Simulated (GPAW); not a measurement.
**CsI: converging an optical spectrum**

Aim: the cheapest settings that give the static response of CsI within 1 % of the best run.

Program: GPAW 26.7.0. Level of theory: DFT, PBE, plane-wave PAW (GPAW data sets), scalar-relativistic, RPA, optical limit. Results are calculated unless marked as measured.

## (1) The structure

The structure is cubic, space group Pm-3m (No. 221). Conventional cell: a = 4.567 Å, b = 4.567 Å, c = 4.567 Å, α = 90.00°, β = 90.00°, γ = 90.00°. Nearest to Cs lie 8 I at 3.95 Å. Nearest to I lie 8 Cs at 3.95 Å. Farther neighbours and most contacts between anions are not listed.

## (2) Ground state

The self-consistent density comes first; it also tells whether there is a gap, which decides the occupations and the need for a Drude term.

gs.py reads:

```python
from ase import Atoms
from ase.dft.bandgap import bandgap
from gpaw import GPAW, PW, FermiDirac

atoms = Atoms(['Cs', 'I'],
              cell=[[4.566700000000, 0.000000000000, 0.000000000000],
                    [0.000000000000, 4.566700000000, 0.000000000000],
                    [0.000000000000, 0.000000000000, 4.566700000000]],
              scaled_positions=[[0.000000000000, 0.000000000000, 0.000000000000],
                                [0.500000000000, 0.500000000000, 0.500000000000]],
              pbc=[True, True, True])
atoms.calc = GPAW(mode=PW(500), xc='PBE', kpts={'size': (5, 5, 5), 'gamma': True},
                  occupations=FermiDirac(0.05), maxiter=150, txt='gs.txt')
print('energy (eV)', atoms.get_potential_energy())
print('Fermi level (eV)', atoms.calc.get_fermi_level())
print('valence electrons', atoms.calc.get_number_of_electrons())
print('gap (eV)', bandgap(atoms.calc, output=None)[0])
print('direct gap (eV)', bandgap(atoms.calc, direct=True, output=None)[0])
atoms.calc.write('gs.gpw')
```

Launch:

```console
OMP_NUM_THREADS=1 python gs.py
```

Numbers of over 12 decimals in the logs are rounded to 6 here.

The log of the run:

```text
__  _  _
 | _ |_)|_||  |
 |__||  | ||/\| - 26.7.0

Versions:
  Python: 3.12.14
  ASE:    3.29.0
  Numpy:  2.5.5
  Scipy:  1.18.1
  Libxc:  7.0.0

Input parameters:
  mode=PW(ecut=500.0),
  kpts=MonkhorstPack(size=(5, 5, 5), gamma=True),
  maxiter=150,
  occupations=Occupations(name='fermi-dirac', width=0.05, fixmagmom=False),
  xc=XC(name='PBE')

Diagonalizing LCAO Hamiltonian
Converting LCAO to pw mode
[...]
|          7 |         2.504 |     2.000 |
|          8 |         6.485 |     0.000 |

Gap: 3.938 eV
Transition (v -> c):
  (s=0, k=7, n=7, [0.40, 0.40, 0.00]) -> (s=0, k=0, n=8, [0.00, 0.00, 0.00])
Direct/indirect transitions are different
Direct gap: 3.981 eV
Transition at: (s=0, k=0, n=7, [0.00, 0.00, 0.00])

--- standard output ---
energy (eV) -5.394460
Fermi level (eV) 4.261369
valence electrons 16.0
gap (eV) 3.938014
direct gap (eV) 3.980629
[key lines of the parts left out:]
Converged in 8 steps
Free energy:      -5.394460
dipole moment: (-25.684085, -25.684085, -25.684085)  # |e|*Ang
```

Run time: 3.6 s. Hardware: 1 thread of Arm Neoverse V2, shared host; peak memory 0.14 GiB.

There is a gap, 3.94 eV on this mesh (points off the mesh can give less), so no carriers' term is needed.

## (3) Bands for the response

At the fixed density, many empty bands are solved on the mesh of the response, since the spectrum sums over them.

nscf.py reads:

```python
from ase.dft.bandgap import bandgap
from gpaw import GPAW, FermiDirac

calc = GPAW('gs.gpw').fixed_density(kpts={'size': (8, 8, 8), 'gamma': True}, nbands=87, convergence={'bands': 81},
                                    occupations=FermiDirac(0.001), txt='nscf.txt')
print('gap (eV)', bandgap(calc, output=None)[0])
print('direct gap (eV)', bandgap(calc, direct=True, output=None)[0])
print('top band over the Fermi level (eV)', min(calc.get_eigenvalues(kpt=k)[80] for k in range(len(calc.get_ibz_k_points()))) - calc.get_fermi_level())
calc.write('full.gpw', mode='all')
```

Launch:

```console
OMP_NUM_THREADS=1 python nscf.py
```

The log of the run:

```text
Diagonalizing LCAO Hamiltonian
Converting LCAO to pw mode
convergence criteria:
- Maximum integral of absolute [eigenst]ate change: 4e-08 eV^2 / valence electron
maximum number of iterations: 150

SCF iterations
|iter     |      energy | eigst |  dens |
|iter:   1||             | +4.20 |       |
|iter:   2||             | +3.03 |       |
|iter:   3||             | +2.04 |       |
[...]
|iter:  24||             | -7.23 |       |
|iter:  25||             | -7.37 |       |
|iter:  26||             | -7.57c|       |
SCF steps: 26
  __  _  _
 | _ |_)|_||  |
 |__||  | ||/\| - 26.7.0

Versions:
  Python: 3.12.14
  ASE:    3.29.0
  Numpy:  2.5.5
  Scipy:  1.18.1
  Libxc:  7.0.0

Input parameters:
  mode=PW(ecut=500.0),
  convergence={'bands': 81},
  gpts=array([24, 24, 24]),
  kpts=MonkhorstPack(size=(8, 8, 8), gamma=True),
  maxiter=150,
  nbands=87,
  occupations=Occupations(name='fermi-dirac', width=0.001, fixmagmom=False),
  parallel={},
  xc=XC(name='PBE')

--- standard output ---
gap (eV) 3.892541
direct gap (eV) 3.980629
top band over the Fermi level (eV) 39.030269
```

The job ended after 3.4 min (1 thread; peak memory 0.28 GiB).

## (4) Dielectric function, RPA

Local fields let the induced charge screen the field inside the cell, which as a rule lowers ε, most along directions where the density is uneven.

df.py reads:

```python
from gpaw.response.df import DielectricFunction

df = DielectricFunction('full.gpw', frequencies={'type': 'nonlinear', 'domega0': 0.03, 'omega2': 8},
                        ecut=60,
                        eta=0.15,
                        nbands=81,
                        txt='df.txt')
for direction in ['x']:
    df.get_dielectric_function(xc='RPA', direction=direction, filename=f'df_{direction}.csv')
```

Launch:

```console
OMP_NUM_THREADS=1 python df.py
```

The log of the run:

```text
Using integrator: PointIntegrator
NonLinearFrequencyDescriptor(from 0.000 to 67.159 eV, 501 points)
Nonperiodic BCs:  [False False False]
Using integrator: PointIntegrator
NonLinearFrequencyDescriptor(from 0.000 to 67.159 eV, 501 points)
Nonperiodic BCs:  [False False False]

Calculating chi0 body with:
    Ground state adapter containing:
    Number of spins: 1
    Number of kpoints: 512
    Number of irreducible kpoints: 35
    Number of completely occupied states: 8
    Number of partially occupied states: 8

    Linear response parametrization:
    q_c: [0.0, 0.0, 0.0]
[...]
Calculating chi0 optical extensions with:
    Ground state adapter containing:
    Number of spins: 1
    Number of kpoints: 512
    Number of irreducible kpoints: 35
    Number of completely occupied states: 8
    Number of partially occupied states: 8

    Linear response parametrization:
    Number of frequency points: 501
    Planewave cutoff: 60.0
    Number of bands: 81
    Number of planewaves: 93
    Broadening (eta): 0.15
Integrating chi0 head and wings.

Symmetries of q_c:
    Direct symmetries (Uq -> q): 48
    Indirect symmetries (TUq -> q): 0
In total 48 allowed symmetries.

35 groups of equivalent kpoints. 93.1640625% reduction.

Integral kind: spectral function wings
```

Elapsed: 14 s, on 1 thread; peak memory 0.42 GiB.

The Im ε, E ∥ x has structure finer than the step of the table below, so its rows give means over 0.5 eV, whole bins alone (the curve runs from 0 to 15.0 eV). Peaks (eV: height): 5.97: 4.52, 7.61: 4.15, 11.63: 1.86.

Values under the direct gap are tails of Lorentzian lines. The Im ε, E ∥ x by photon energy; means over each step:

photon energy (eV), Im ε, E ∥ x and a bar:
```
      0.5       0.01 
      1.0       0.01 
      1.5       0.02 
      2.0       0.03 
      2.5       0.04 
      3.0       0.07 
      3.5       0.12 #
      4.0       0.33 ##
      4.5       0.88 ######
      5.0       1.72 #############
      5.5       3.19 #######################
      6.0       4.09 ##############################
      6.5       3.47 #########################
      7.0       2.83 #####################
      7.5       3.59 ##########################
      8.0       3.41 #########################
      8.5       2.00 ###############
      9.0       1.41 ##########
      9.5       1.05 ########
     10.0       0.98 #######
     10.5       1.24 #########
     11.0       1.45 ###########
     11.5       1.79 #############
     12.0       1.72 #############
     12.5       1.78 #############
     13.0       1.39 ##########
     13.5       1.42 ##########
     14.0       1.21 #########
     14.5       1.29 #########
```

## (5) K-mesh of the sum at mesh points

A plain sum over mesh points converges slowly, because sharp features of the joint density of states are sampled at few places.

Changes to df.py since step 4:

```diff
@@ -5,3 +5,3 @@
                         eta=0.15,
-                        nbands=81,
+                        nbands=53,
                         txt='df.txt')
```

Each run of this series follows a band step on its own mesh, and only the first axis is run.

```csv
k-mesh of the sum at mesh points,"electronic dielectric constant ε∞, mean over x, y and z (by symmetry where fewer were run)",against the last (%),curve against the last (%),time,memory (GiB)
3×3×3,3.21,+5.26,30.5,14 s,0.39
4×4×4,3.095,+1.48,19.7,35 s,0.39
5×5×5,3.06,+0.35,18.1,34 s,0.39
8×8×8,3.05,+0.00,0.0,3.7 min,0.42
```

The curve's departure is the area between Im ε of a run and of the last, over the area under the last, as far as both reach. Times are for 1 thread of Arm Neoverse V2, shared host, the bands' step included.

The Im ε has structure finer than the step of the table below, so its rows give means over 0.5 eV, whole bins alone (the curve runs from 0 to 15.0 eV). Peaks (eV: height): 3×3×3 3.98: 1.99, 5.51: 7.01, 6.60: 4.20, 8.21: 4.54, 12.02: 2.75, 12.75: 2.89; 5×5×5 6.39: 5.66, 8.21: 4.12, 11.79: 1.96, 13.00: 2.16; 8×8×8 5.97: 4.52, 7.61: 4.15, 11.63: 1.86.

The runs together. Im ε against photon energy; means over each step:

```csv
photon energy (eV),3×3×3,5×5×5,8×8×8
0.5,0.00736,0.00600,0.00585
1.0,0.0155,0.0125,0.0122
1.5,0.0256,0.0203,0.0197
2.0,0.0395,0.0304,0.0293
2.5,0.0619,0.0452,0.0430
3.0,0.109,0.0710,0.0655
3.5,0.306,0.144,0.116
4.0,1.44,0.467,0.327
4.5,0.875,0.861,0.881
5.0,1.68,2.12,1.72
5.5,5.17,2.72,3.19
6.0,3.78,3.62,4.09
6.5,3.06,4.12,3.47
7.0,2.03,2.76,2.83
7.5,2.98,3.18,3.59
8.0,3.76,3.51,3.41
8.5,2.89,2.39,2.00
9.0,1.38,1.35,1.41
9.5,0.529,0.962,1.05
10.0,1.01,1.01,0.977
10.5,1.11,1.000,1.24
11.0,0.975,1.55,1.45
11.5,1.47,1.93,1.79
12.0,2.30,1.79,1.72
12.5,2.17,1.18,1.78
13.0,1.90,1.89,1.39
13.5,1.13,1.36,1.42
14.0,1.00,1.46,1.21
14.5,0.909,1.13,1.29
```

From 5×5×5 on, the result stays within 1 % of the last run, at 16 % of its time. The curve still moves by 18 % between the last two runs.

## (6) Number of bands

Each empty band adds transitions at higher energy and a little to the static response.

Changes to df.py since step 5:

```diff
@@ -5,3 +5,3 @@
                         eta=0.15,
-                        nbands=53,
+                        nbands=14,
                         txt='df.txt')
```

The other runs of the series differ from it in this setting alone.

```csv
number of bands,"electronic dielectric constant ε∞, mean over x, y and z (by symmetry where fewer were run)",against the last (%),time,memory (GiB)
14 bands,2.878,-5.62,3.5 min,0.36
19 bands,3.027,-0.75,3.5 min,0.36
30 bands,3.041,-0.30,3.5 min,0.38
52 bands,3.047,-0.07,3.6 min,0.4
81 bands,3.05,+0.00,3.7 min,0.42
```

Times are for 1 thread of Arm Neoverse V2, shared host, the bands' step included.

The runs together. Table of Im ε by photon energy; read off at these points:

```csv
photon energy (eV),14 bands,30 bands,81 bands
0.0,0,0,0
0.2,0.00234,0.00229,0.00231
0.4,0.00470,0.00462,0.00464
0.6,0.00713,0.00700,0.00704
0.8,0.00965,0.00948,0.00953
1.0,0.0123,0.0121,0.0122
1.2,0.0151,0.0149,0.0150
1.4,0.0182,0.0179,0.0180
1.6,0.0216,0.0212,0.0213
1.8,0.0253,0.0248,0.0250
2.0,0.0295,0.0290,0.0292
2.2,0.0343,0.0337,0.0339
2.4,0.0399,0.0393,0.0395
2.6,0.0466,0.0459,0.0462
2.8,0.0547,0.0540,0.0543
3.0,0.0650,0.0642,0.0646
3.2,0.0785,0.0777,0.0782
3.4,0.0976,0.0968,0.0974
3.6,0.128,0.127,0.128
3.8,0.192,0.191,0.192
4.0,0.318,0.319,0.320
4.2,0.481,0.483,0.485
```

From 19 bands on, the result stays within 1 % of the last run, at 96 % of its time.

## (7) Local-field cutoff

This series holds local fields. The dielectric matrix grows with this cutoff, and its cost grows faster.

df.py reads:

```python
from gpaw.response.df import DielectricFunction

df = DielectricFunction('full.gpw', frequencies={'type': 'nonlinear', 'domega0': 0.03, 'omega2': 8},
                        ecut=10,
                        eta=0.15,
                        nbands=81,
                        txt='df.txt')
for direction in ['x']:
    df.get_dielectric_function(xc='RPA', direction=direction, filename=f'df_{direction}.csv')
```

The other runs of the series differ from it in this setting alone.

```csv
local-field cutoff,"electronic dielectric constant ε∞, mean over x, y and z (by symmetry where fewer were run)",against the last (%),main peak (eV),curve against the last (%),time,memory (GiB)
10 eV,3.577,+17.52,7.58,38.9,3.6 min,0.22
20 eV,3.094,+1.64,5.97,3.7,3.6 min,0.23
40 eV,3.058,+0.48,5.99,1.3,3.6 min,0.29
60 eV,3.05,+0.19,5.99,0.4,3.7 min,0.42
100 eV,3.046,+0.06,5.99,0.1,3.8 min,1.1
150 eV,3.044,+0.00,6.00,0.0,4.4 min,3.6
```

Times are for 1 thread of Arm Neoverse V2, shared host, the bands' step included.

The Im ε has structure finer than the step of the table below, so its rows give means over 0.5 eV, whole bins alone (the curve runs from 0 to 15.0 eV). Peaks (eV: height): 10 eV 5.97: 5.31, 7.55: 5.94, 11.40: 3.46; 60 eV 5.97: 4.52, 7.61: 4.15, 11.63: 1.86; 150 eV 5.97: 4.50, 7.61: 4.15, 12.50: 1.85.

The runs together. Table of Im ε by photon energy; means over each step:

```csv
photon energy (eV),10 eV,60 eV,150 eV
0.5,0.00736,0.00585,0.00583
1.0,0.0153,0.0122,0.0122
1.5,0.0247,0.0197,0.0196
2.0,0.0367,0.0293,0.0292
2.5,0.0535,0.0430,0.0428
3.0,0.0808,0.0655,0.0651
3.5,0.140,0.116,0.115
4.0,0.383,0.327,0.325
4.5,1.04,0.881,0.875
5.0,2.14,1.72,1.71
5.5,3.95,3.19,3.17
6.0,4.73,4.09,4.07
6.5,4.07,3.47,3.46
7.0,3.68,2.83,2.82
7.5,5.23,3.59,3.58
8.0,4.23,3.41,3.41
8.5,2.48,2.00,2.01
9.0,1.94,1.41,1.41
9.5,1.63,1.05,1.05
10.0,1.70,0.977,0.975
10.5,2.38,1.24,1.23
11.0,2.93,1.45,1.44
11.5,3.38,1.79,1.77
12.0,2.94,1.72,1.70
12.5,2.51,1.78,1.77
13.0,1.99,1.39,1.40
13.5,1.99,1.42,1.43
14.0,1.65,1.21,1.21
14.5,1.67,1.29,1.28
```

From 40 eV on, the result stays within 1 % of the last run, at 83 % of its time. The whole curve is within 5 % from 20 eV on.

## (8) Summary of results

```json
{
  "k-mesh of the sum at mesh points": "5×5×5 (3.060, 34 s)",
  "number of bands": "19 bands (3.027, 3.5 min)",
  "local-field cutoff": "40 eV (3.058, 3.6 min)"
}
```

What this shows: Settings that hold the static response within 1 %: local-field cutoff: 40 eV; number of bands: 19 bands; k-mesh of the sum at mesh points: 5×5×5. The static response is most sensitive to the local-field cutoff, where the cheapest run is off by 17.5 %. For the whole curve within 5 %: local-field cutoff: 20 eV. Converging each setting alone doesn't prove that they hold together. Convergence concerns the numerics only. Excitons and phonon-assisted transitions are missing; PBE gaps are as a rule too small, which pulls the onset down and ε∞ up. Spin-orbit coupling is left out although heavy atoms are present. The sum runs over mesh points, so small or evenly spaced maxima can still be ripples of the mesh.

[Machine, clock and banner lines and Python warnings are left out of the logs.]

[Logs are printed without paths, hosts, clocks, repeated set-up lines and the standing remarks that a program may print on its own settings, such as how far it seeks lower states.]

[Hosts, paths, dates, database ids (printed as entryN), source tags and the programs' standing remarks are cut or masked in the printed files.]
